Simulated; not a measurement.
# CsYbCl3, mode at q = (-0.5, -0.5, -0.5) of 30.1i cm⁻¹, pattern of space group no. 74: energy from the parent against largest atomic shift, fitted and tested on a withheld row

System: CsYbCl3, mode at q = (-0.5, -0.5, -0.5) of 30.1i cm⁻¹, pattern of space group no. 74, 2 Cs, 2 Yb and 6 Cl in the cell. Cell as run: a = 7.602, b = 7.602, c = 7.602 Å, angles 90.0, 60.0, 60.0°, 10 atoms. From the study “What CsYbCl3 (Pm-3m) distorts into”.

Method: DFT PBEsol+U, scalar-relativistic, plane waves, PAW. Settings shared by all rows: cutoff 420 eV, 4×4×4 k-mesh. Of the 3 patterns followed to their end from this parent, this one ends 0.299 meV/atom above the lowest, I4/mcm. Another end point lies within 1 meV/atom; how such a difference moves with mesh and cutoff was not tested. Each path keeps the symmetry of its pattern, so a lower phase may lie along a pattern not tried. An optical mode within 15 cm⁻¹ of zero is at the mercy of small errors in the force constants, and even its sign is uncertain. Spin-orbit coupling is left out, which can matter for the heavy elements here.

Results; the value marked ? is withheld:

| largest atomic shift (Å) | energy from the parent (meV/atom) |
| --- | --- |
| 0 | 0.000 |
| 0.04 | -0.037 |
| 0.08 | -0.144 |
| 0.14 | -0.407 |
| 0.22 | ? |
| 0.32 | -1.018 |
| 0.45 | 0.644 |
| 0.6 | 8.618 |

Q: Choose a law, fit it, and give the withheld energy from the parent (largest atomic shift = 0.22 Å).

**Law.** Measured from the parent, where it is zero, the energy is expanded in even powers of the amplitude, as for a mode whose two signs are alike. In symbols, E = c2 u² + c4 u⁴ + c6 u⁶, with energy from the parent in meV/atom.

**Fit.** Least squares on 6 rows gives c2 = -23.3105, c4 = 130.268 and c6 = 2.72251.

| largest atomic shift (Å) | computed | fit | computed − fit |
| --- | --- | --- | --- |
| 0.04 | -0.037 | -0.0370 | 0.0000 |
| 0.08 | -0.144 | -0.1439 | -0.0001 |
| 0.14 | -0.407 | -0.4068 | -0.0002 |
| 0.32 | -1.018 | -1.0181 | 0.0001 |
| 0.45 | 0.644 | 0.6440 | 0.0000 |
| 0.6 | 8.618 | 8.6180 | 0.0000 |

The quadratic term is negative, so the parent is unstable along this mode; the fit's minimum lies at u = 0.299 Å, 1.04 meV/atom down.

**Prediction.** At largest atomic shift = 0.22 Å the law predicts -0.8228 meV/atom. The computed value is -0.824 meV/atom, 0.0012 below the prediction. The row lies between fitted rows, so this is an interpolation. The miss is 11 times the rms residual of the fit, 0.0001.

Measured cost of this study's runs, whether or not they are used above (PBEsol+U, CsYbCl3, cutoff 420 eV), all on 8 threads of Intel Xeon Platinum 8559C (Emerald Rapids), shared host:

| run | atoms | k-mesh | q-mesh | runs | wall time |
| --- | --- | --- | --- | --- | --- |
| SCF | 5 | 4×4×4 | – | 1 | 0.96 s |
| cell relaxation | 5 | 4×4×4 | – | 2 | 2.1 to 2.7 s each |
| DFPT phonons | 5 | 4×4×4 | – | 1 | 15 s |
| DFPT phonons | 5 | 4×4×4 | 2×2×2 | 1 | 40 s |
| SCF | 10 | 4×4×4 | – | 23 | 1.9 to 4.2 s each |
| cell relaxation | 10 | 4×4×4 | – | 3 | 5.3 to 22 s each |
| DFPT phonons | 10 | 4×4×4 | – | 1 | 2 min |
| cell relaxation | 10 | 3×3×3 | – | 1 | 3.3 s |
| DFPT phonons | 10 | 3×3×3 | – | 1 | 79 s |

[Hosts, paths, dates, database ids (printed as entryN), source tags and the programs' standing remarks are cut or masked in the printed files.]
